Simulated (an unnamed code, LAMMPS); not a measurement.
# A ladder of settings on glassy 78SiO2-12MgO-6K2O-4TiO2 (mol %) (147 atoms)

Aim: see how far forces, energy, pressure and gap of glassy 78SiO2-12MgO-6K2O-4TiO2 (mol %) (147 atoms) move when the settings change, and what each change costs. A setting counts as converged where the r.m.s. difference of forces stays under 1 % of the r.m.s. force.

Method: Kohn-Sham DFT, PBE, PAW (set soft_2), plane waves, in the unnamed code.

**1. The structure**

The cell holds 147 atoms: 40 Si, 6 Mg, 6 K, 2 Ti and 93 O. Its edges and angles: a = 12.817 Å, b = 12.817 Å, c = 12.817 Å, α = 90.0°, β = 90.0°, γ = 90.0°. 147 atoms (40 Si, 6 Mg, 6 K, 2 Ti, 93 O) placed at random at 2.37 g/cm³, melted at 4000 K for 10 ps at fixed volume with the Morse and Coulomb pair potential with partial charges (Pedone, Malavasi, Menziani, Cormack and Segre, J. Phys. Chem. B 110, 11780 (2006)). Quenched from 4000 K to 300 K at 50 K/ps and fixed volume, held 10 ps at zero pressure.

Limits known from the start: The quench rate of 50 K/ps is many orders above laboratory rates, so the cell is likely richer in defects and strain than a real sample. The starting topology of bonds comes from the classical model, and needn't be the one that DFT or experiment would give. Only the Γ point is sampled in the main run, in a cell whose shortest periodic width is 13 Å.

**2. The classical run that made the cell**

A classical potential supplies the starting structure, since it reaches far longer times than DFT.

This step: classical MD, Morse and Coulomb pair potential with partial charges (Pedone, Malavasi, Menziani, Cormack and Segre, J. Phys. Chem. B 110, 11780 (2006)) (LAMMPS 22 Jul 2025 - Update 4).

in.lmp reads:

```
# melt-quench of Si40Mg6K6Ti2O93
units metal
atom_style charge
boundary p p p
region box block 0 12.9403 0 12.9403 0 12.9403
create_box 5 box
mass 1 28.0850   # Si
mass 2 24.3050   # Mg
mass 3 39.0983   # K
mass 4 47.8670   # Ti
mass 5 15.9990   # O
create_atoms 1 random 40 294062 NULL overlap 1.5 maxtry 2000
create_atoms 2 random 6 294069 NULL overlap 1.5 maxtry 2000
create_atoms 3 random 6 294076 NULL overlap 1.5 maxtry 2000
create_atoms 4 random 2 294083 NULL overlap 1.5 maxtry 2000
create_atoms 5 random 93 294090 NULL overlap 1.5 maxtry 2000
pair_style hybrid/overlay pedone 5.5 coul/long 8.0
pair_coeff * * coul/long
pair_coeff 1 5 pedone 0.340554 2.006700 2.100000 1   # Si-O
pair_coeff 2 5 pedone 0.038908 2.281000 2.586153 5   # Mg-O
pair_coeff 3 5 pedone 0.011612 2.062605 3.305308 5   # K-O
pair_coeff 4 5 pedone 0.024235 2.254703 2.708943 1   # Ti-O
pair_coeff 5 5 pedone 0.042395 1.379316 3.618701 22   # O-O
set type 1 charge 2.4
set type 2 charge 1.2
set type 3 charge 0.6
set type 4 charge 2.4
set type 5 charge -1.2
kspace_style pppm 1.0e-4
neigh_modify delay 0 every 1 check yes
thermo_style custom step time temp pe press density
thermo_modify norm yes
timestep 0.002
thermo 100
# [... 15 lines left out ...]
fix md all nvt temp 4000 300 0.2
run 37000 post no
unfix md
thermo 1666
fix md all npt temp 300 300 0.2 iso 0 0 2
run 5000 post no
unfix md
write_dump all custom glass.dump id type xs ys zs modify sort id
```

Launch:

```console
> lmp -in in.lmp -log none -nocite
```

Numbers of over 12 decimals in the logs are rounded to 6 here.

The log of the run:

```text
LAMMPS (22 Jul 2025 - Update 4)
Created orthogonal box = (0 0 0) to (12.9403 12.9403 12.9403)
Created 40 atoms
Created 6 atoms
Created 6 atoms
Created 2 atoms
Created 93 atoms
PPPM initialization ...
  G vector (1/distance) = 0.38712192
  grid = 15 15 15
  estimated relative force accuracy = 4.6787775e-05
   Step          Time           Temp          PotEng         Press         Density
         0   0              0             -2.5363939      504420.87      2.3660149
       100   0.2            0             -15.821729     -15481.052      2.3660149
       105   0.21           0             -15.834427     -11686.424      2.3660149
[... 19 lines left out ...]
[... 2 lines left out ...]
   Step          Time           Temp          PotEng         Press         Density
[... 12 lines left out ...]
   Step          Time           Temp          PotEng         Press         Density
[... 1 line left out ...]
     43316   86.632         275.59997     -15.971982     -10338.853      2.4118688
     44982   89.964         295.14216     -15.970089     -5151.435       2.4015384
     46648   93.296         279.34859     -15.972686     -7886.655       2.4529509
     48000   96             298.31004     -15.971305      1771.3329      2.4348654
```

**3. Plane-wave single point**

The first run fixes the reference, at a cutoff of 420 eV.

input.yaml reads:

```yaml
crystal:
  lattice:
    - [12.81716, 0.0, 0.0]
    - [0.0, 12.81716, 0.0]
    - [0.0, 0.0, 12.81716]
  atoms:
    - { symbol: Si, position: [0.40932, 0.68375, 0.59544] }
    - { symbol: Si, position: [0.81344, 0.65559, 0.28874] }
    - { symbol: Si, position: [0.1413, 0.00944, 0.42829] }
    - { symbol: Si, position: [0.72604, 0.66452, 0.07887] }
    - { symbol: Si, position: [0.07314, 0.30791, 0.97718] }
    - { symbol: Si, position: [0.52131, 0.74148, 0.99608] }
    - { symbol: Si, position: [0.11821, 0.89089, 0.82118] }
    - { symbol: Si, position: [0.67843, 0.09971, 0.77285] }
    - { symbol: Si, position: [0.60562, 0.44395, 0.12858] }
    - { symbol: Si, position: [0.06494, 0.92508, 0.20421] }
    - { symbol: Si, position: [0.17837, 0.71195, 0.24984] }
    - { symbol: Si, position: [0.29594, 0.82224, 0.4334] }
    - { symbol: Si, position: [0.09628, 0.44944, 0.49324] }
    - { symbol: Si, position: [0.45307, 0.97258, 0.97033] }
    - { symbol: Si, position: [0.45281, 0.49458, 0.32208] }
    - { symbol: Si, position: [0.26517, 0.02614, 0.11376] }
    - { symbol: Si, position: [0.32567, 0.24241, 0.17364] }
    - { symbol: Si, position: [0.56188, 0.45391, 0.68152] }
    - { symbol: Si, position: [0.02051, 0.53387, 0.28331] }
    - { symbol: Si, position: [0.88322, 0.96438, 0.05275] }
    - { symbol: Si, position: [0.49943, 0.3695, 0.91119] }
    - { symbol: Si, position: [0.25406, 0.51816, 0.6678] }
    - { symbol: Si, position: [0.97962, 0.45934, 0.84214] }
    - { symbol: Si, position: [0.30411, 0.66113, 0.05507] }
    - { symbol: Si, position: [0.43136, 0.93602, 0.27309] }
    - { symbol: Si, position: [0.43883, 0.33328, 0.50071] }
    - { symbol: Si, position: [0.73915, 0.24572, 0.18708] }
    - { symbol: Si, position: [0.0204, 0.08973, 0.90939] }
    - { symbol: Si, position: [0.28864, 0.41715, 0.01055] }
    - { symbol: Si, position: [0.60518, 0.63921, 0.437] }
    - { symbol: Si, position: [0.45061, 0.15788, 0.81197] }
    - { symbol: Si, position: [0.16726, 0.24189, 0.36546] }
    [... 109 atom lines left out ...]
    - { symbol: O, position: [0.05005, 0.39201, 0.7627] }
    - { symbol: O, position: [0.22439, 0.74581, 0.35737] }
    - { symbol: O, position: [0.06271, 0.79171, 0.87264] }
    - { symbol: O, position: [0.17286, 0.12951, 0.42256] }
    - { symbol: O, position: [0.39404, 0.5955, 0.29224] }
    - { symbol: O, position: [0.65923, 0.55508, 0.10215] }
kpoints:
  mp_grid: { grid: [1, 1, 1] }
hamiltonian:
  xc: pbe
scf:
  occupations: { method: gaussian, width: 0.05 }
output:
  forces: true
  stress: true
  populations: true
  dos:
    method: { smearing: { sigma: 0.1 } }
    de: 0.1
    projected: { site_lists: { K: [K], Mg: [Mg], O: [O], Si: [Si], Ti: [Ti] } }
  eigenvalues: true
  write_density: true
  write_potential: true
  volumetric_format: npy
```

Launch:

```console
> dft run input.yaml --threads 8 --pin off --max-ram 15872MiB --backend cpu --events-out ev --progress --plain --runs-dir out
```

The log of the run:

```text
Engine: dft, x86_64-unknown-linux-gnu
Pseudopotentials: kind: paw
Pseudopotential: Si, paw, valence charge 4, recommended cutoff 420 eV (normal), Si.paw
Pseudopotential: Mg, paw, valence charge 10, recommended cutoff 420 eV (normal), Mg.paw
Pseudopotential: K, paw, valence charge 9, recommended cutoff 420 eV (normal), K.paw
Pseudopotential: Ti, paw, valence charge 12, recommended cutoff 420 eV (normal), Ti.paw
Pseudopotential: O, paw, valence charge 6, recommended cutoff 420 eV (normal), O.paw
[... 5 lines on functional and potentials left out ...]
Crystal: 147 atoms, lattice volume = 2105.598 Å³
Basis set: ecut = 420 eV, 41155 PW (Γ), exchange–correlation on 180×180×180 points (8 copies of the dense FFT grid, shifted against one another)
Bands: 575, of which v1, the nominal top of the filled ones, is band 428 counted from 1 (427 counted from 0)
Symmetry: 1 space group operations
Space group: P1 (ITA 1), of the structure as read, at distance tolerance 1.3e-4 Å
k-points: 1
[... 11 lines on functional and potentials left out ...]
Initial density: superposition of atomic densities (neutral atoms: chi_scale 0, normalization atom), corrected by the library's trained network
Initial wavefunctions: pseudopotential atomic-orbital guess
Functional: x = pbe(κ = 0.804, μ = 0.219515), c = pbe(β = 0.066725)
SCF iter   1: F=—  HF=-104124.638291 eV  |F-HF|=—  |Δ(HF+E_count)|=         —  Δρ=2.23e-3  dr2=1.34e-1  ethr=1.77e-3  ⟨swp⟩=5.0  Hψ=2480  notcnv=0  defer=132
preconditioner: auto → Resta (q_TF=auto, 2.348 Å⁻¹)  ε∞=3.1  [insulator: Δε(μ)=2.336 eV  Ē_g=15.644 eV  σ=0.050 eV  W_gap=1.00  n_scr=460 (ndim 8)  ℏωp=22.6 eV  f_vac=0.191  D(μ)=0.00/eV (n_scr^D=0)  ε∞_Penn≈3.1]
SCF iter   2: F=—  HF=-104124.634648 eV  |F-HF|=—  |Δ(HF+E_count)|=   3.64e-3  Δρ=1.15e-3  dr2=3.29e-2  ethr=1.56e-5  ⟨swp⟩=2.0  Hψ=1089  notcnv=0  defer=133
SCF iter   3: F=—  HF=-104124.637574 eV  |F-HF|=—  |Δ(HF+E_count)|=   2.93e-3  Δρ=5.45e-4  dr2=9.43e-3  ethr=3.84e-6  ⟨swp⟩=2.0  Hψ=758  notcnv=0  defer=133
SCF iter   4: F=—  HF=-104124.636815 eV  |F-HF|=—  |Δ(HF+E_count)|=   7.59e-4  Δρ=2.05e-4  dr2=1.09e-3  ethr=1.10e-6  ⟨swp⟩=2.0  Hψ=763  notcnv=0  defer=133
SCF iter   5: F=—  HF=-104124.636847 eV  |F-HF|=—  |Δ(HF+E_count)|=   3.28e-5  Δρ=1.43e-4  dr2=4.60e-4  ethr=1.27e-7  ⟨swp⟩=2.0  Hψ=858  notcnv=0  defer=133
SCF iter   6: F=—  HF=-104124.636827 eV  |F-HF|=—  |Δ(HF+E_count)|=   2.05e-5  Δρ=7.73e-5  dr2=1.43e-4  ethr=5.37e-8  ⟨swp⟩=2.0  Hψ=858  notcnv=0  defer=133
SCF iter   7: F=—  HF=-104124.636831 eV  |F-HF|=—  |Δ(HF+E_count)|=   4.20e-6  Δρ=1.97e-5  dr2=9.07e-6  ethr=1.68e-8  ⟨swp⟩=2.0  Hψ=858  notcnv=0  defer=133
SCF iter   8: F=—  HF=-104124.637007 eV  |F-HF|=—  |Δ(HF+E_count)|=   1.76e-4  Δρ=9.89e-6  dr2=2.19e-6  ethr=1.06e-9  ⟨swp⟩=2.0  Hψ=1003  notcnv=0  defer=139
SCF iter   9: F=—  HF=-104124.637008 eV  |F-HF|=—  |Δ(HF+E_count)|=   9.57e-7  Δρ=4.06e-6  dr2=3.78e-7  ethr=2.56e-10  ⟨swp⟩=2.0  Hψ=838  notcnv=0  defer=139
SCF iter  10: F=—  HF=-104124.637008 eV  |F-HF|=—  |Δ(HF+E_count)|=   1.07e-7  Δρ=2.29e-6  dr2=1.32e-7  ethr=1.17e-11  ⟨swp⟩=21.0  Hψ=5390  notcnv=0
SCF iter  11: F=-104124.637008 eV  HF=-104124.637008 eV  |F-HF|=1.92e-8  |Δ(HF+E_count)|=   6.62e-9  Δρ=1.19e-6  dr2=3.52e-8  ethr=1.17e-11  ⟨swp⟩=8.0  Hψ=3323  notcnv=0
SCF 1 converged in 11 iterations: F = -104124.637008 eV  dr2 = 3.52e-8
  greatest PAW one-centre occupation: 1.000 electrons in one spin orbital (limit 2), on the Mg atom at site 40 (counted from 0), in its partial waves of l = 1
WARN: The input density's exchange-correlation potential varies sharply where the density is thin. Do not read a vacuum level from v_tot or v_xc, or from such a field of the output density. On a cell that repeats whose density bears no net charge and no dipole along the vacuum's axis use v_es (v_loc + v_h of the components); [...]
SCF converged after 11 iterations
Free energy (F): -104124.637008 eV
Harris-Foulkes:  -104124.637008 eV  (|F-HF|=1.92e-8)
Internal energy: -104124.637008 eV  (E = F + TS)
E sigma→0 (E₀):  -104124.637008 eV
Fermi energy:    5.544334 eV
--- Per-component energies (eV) ---
  E_band       = -6553.199939
  E_kinetic    = 20965.579909
  E_local      = -72347.668336  (includes V_loc(G=0)·N_el)
  E_nonlocal   = 6096.970815
  E_hartree    = 27571.021066
  E_xc         = -10336.981886
  E_vxc        = -12200.614949  (∫ρ·V_xc dr)
  E_paw        = -43847.013414  (= ΣΔE_a)
  E_vpaw       = -4209.747013  (= ΣTr[D̂ρ^β])
  E_aug_tail   = 0.238785  (compensation charges beyond the density's cutoff)
  E_ewald      = -32226.783947
  E_smearing   = -0.000000  (= −TS)
  E_closure    = -0.000000  (closes the sum)
  Σ components = -104124.637008   (vs F -104124.637008, Δ=0.00e0)
--- Forces (eV/Å), atoms counted from 1 ---
  atom   1  Si    -0.05706547     1.10812275     1.40482562
  atom   2  Si     0.68687983    -1.99898694    -0.04572274
  atom   3  Si    -0.62530222    -0.54917972     1.22199235
  atom   4  Si     0.29199635    -2.06043418     0.49214226
  atom   5  Si     0.13973133     0.54858133     2.12504882
  atom   6  Si    -0.16167986     0.09554846    -2.01618670
  atom   7  Si    -1.88774673     0.23190246    -2.09564283
  atom   8  Si    -2.82479436    -1.65908358     2.21234651
  atom   9  Si    -1.35594171     0.69559526     0.44163536
  atom  10  Si     4.16029340    -0.15016578     0.14958653
  atom  11  Si    -1.52235865     0.40159639    -0.96497724
  atom  12  Si    -0.83041523    -1.37164955    -4.39279612
  atom  13  Si     0.29974833    -1.72399818    -1.64366364
  atom  14  Si     0.11342110     3.48229986     0.00624168
[...]
atom 146  O     -1.13459916     1.75658708    -0.93194206
  atom 147  O     -0.12954016    -0.39861943     0.16924213
  max |Σ_I F_I| component: 7.73e-5 eV/Å
--- Stress (GPa, compression-positive) ---
        5.378306      -0.673254      -1.191668
       -0.673251       5.198570      -0.737102
       -1.191667      -0.737100       4.641686
  P = ⅓ Tr σ = 5.0729 GPa (50.729 kbar)
--- Band table (eV) ---
  k-point 0: bands = ["-70.8602", "-70.7404", "-70.2582", "-70.0268", [... 559 levels ...], "13.0471", "13.0984", "13.1080", "13.1366", "13.1702", "13.1962", "13.2010", "13.2403", "13.2757", "13.2936", "13.3347", "13.3507"]
--- Löwdin populations: 147 sites ---
  site symbol       q [e]
     0     Si      2.2768
     1     Si      2.3081
     2     Si      2.2101
[...]
146      O      6.8169
  spilling = 0.011700 (of n_electrons = 856.000000)
```

Run time: 13 s. Hardware: 8 threads of AMD EPYC 9R45, shared host; peak memory 3.5 GiB.

Reading the cycles: dr2 is the Hartree energy of the density residual (eV), the measure of convergence; HF is the Harris–Foulkes estimate of the energy, which meets the free energy F at convergence.

The program notes that the exchange-correlation potential is rough where the density is thin.

Read from the output:

| Property | Result |
| --- | --- |
| free energy | -104124.6370 eV |
| free energy per atom | -708.3309 eV/atom |
| SCF cycles | 11 |
| pressure | 5.073 GPa |
| r.m.s. force component | 1.356 eV/Å |
| longest force | 6.429 eV/Å |
| Fermi energy | 5.544 eV |
| gap (highest filled to lowest empty level) | 2.12 eV |
| spilling of the projection | 0.0117 |

The r.m.s. force component of 1.4 eV/Å and the pressure of 5.1 GPa set the scale for the differences below.

**4. K-mesh 2×2×2**

A denser mesh tests the sampling of the Brillouin zone.

input.yaml: that of step 3 with these lines changed.

```diff
@@ -8,3 +8,3 @@
 kpoints:
-  mp_grid: { grid: [1, 1, 1] }
+  mp_grid: { grid: [2, 2, 2] }
 hamiltonian:
@@ -22,4 +22 @@
   eigenvalues: true
-  write_density: true
-  write_potential: true
-  volumetric_format: npy
```

The log of the run:

```text
[...]
Crystal: 147 atoms, lattice volume = 2105.598 Å³
Basis set: ecut = 420 eV, 41155 PW (Γ), exchange–correlation on 180×180×180 points (8 copies of the dense FFT grid, shifted against one another)
Bands: 575, of which v1, the nominal top of the filled ones, is band 428 counted from 1 (427 counted from 0)
Symmetry: 1 space group operations
[...]
k-points: 8
[...]
SCF iter   1: F=—  HF=-104124.667283 eV  |F-HF|=—  |Δ(HF+E_count)|=         —  Δρ=2.23e-3  dr2=1.34e-1  ethr=1.77e-3  ⟨swp⟩=5.0  Hψ=19866  notcnv=0  defer=1033
[...]
SCF iter  10: F=—  HF=-104124.664896 eV  |F-HF|=—  |Δ(HF+E_count)|=   1.07e-7  Δρ=2.46e-6  dr2=1.58e-7  ethr=1.17e-11  ⟨swp⟩=16.4  Hψ=29732  notcnv=0
SCF iter  11: F=-104124.664896 eV  HF=-104124.664896 eV  |F-HF|=1.31e-8  |Δ(HF+E_count)|=   4.31e-9  Δρ=1.15e-6  dr2=3.18e-8  ethr=1.17e-11  ⟨swp⟩=4.4  Hψ=15373  notcnv=0
SCF 1 converged in 11 iterations: F = -104124.664896 eV  dr2 = 3.18e-8
[...]
SCF converged after 11 iterations
Free energy (F): -104124.664896 eV
[...]
Internal energy: -104124.664896 eV  (E = F + TS)
E sigma→0 (E₀):  -104124.664896 eV
Fermi energy:    5.543400 eV
[...]
Σ components = -104124.664896   (vs F -104124.664896, Δ=0.00e0)
--- Forces (eV/Å), atoms counted from 1 ---
  atom   1  Si    -0.05858072     1.10755401     1.40381508
  atom   2  Si     0.68932379    -1.99471133    -0.04792226
  atom   3  Si    -0.62447492    -0.54896449     1.22294997
  atom   4  Si     0.29201381    -2.06013590     0.49330312
[...]
atom 147  O     -0.12955731    -0.39766515     0.16898411
  max |Σ_I F_I| component: 8.23e-5 eV/Å
--- Stress (GPa, compression-positive) ---
        5.381870      -0.673329      -1.191426
       -0.673327       5.202794      -0.737136
       -1.191426      -0.737134       4.646289
  P = ⅓ Tr σ = 5.0770 GPa (50.770 kbar)
--- Band table (eV; the first three rows and the last of 8) ---
[...]
--- Löwdin populations: 147 sites ---
  site symbol       q [e]
     0     Si      2.2768
     1     Si      2.3077
     2     Si      2.2100
[...]
146      O      6.8169
  spilling = 0.011700 (of n_electrons = 856.000000)
```

Wall time 1.9 min (8 threads); peak memory 13 GiB; 14 min of CPU time.

The program notes that it cut back its work space to fit the memory limit.

Forces differ from the reference by 0.90 meV/Å r.m.s., 0.066 % of their size, well within a tolerance of 1 %; the energy by -0.19 meV/atom. It took 1.9 min and 11 cycles; the reference's time can't be set against it, since the two runs asked for unlike analyses.

(Part 1 of 3 ends here.)

[Logs are printed without paths, hosts, clocks, repeated set-up lines and the standing remarks that a program may print on its own settings, such as how far it seeks lower states.]

[Hosts, paths, dates, database ids (printed as entryN), source tags and the programs' standing remarks are cut or masked in the printed files.]
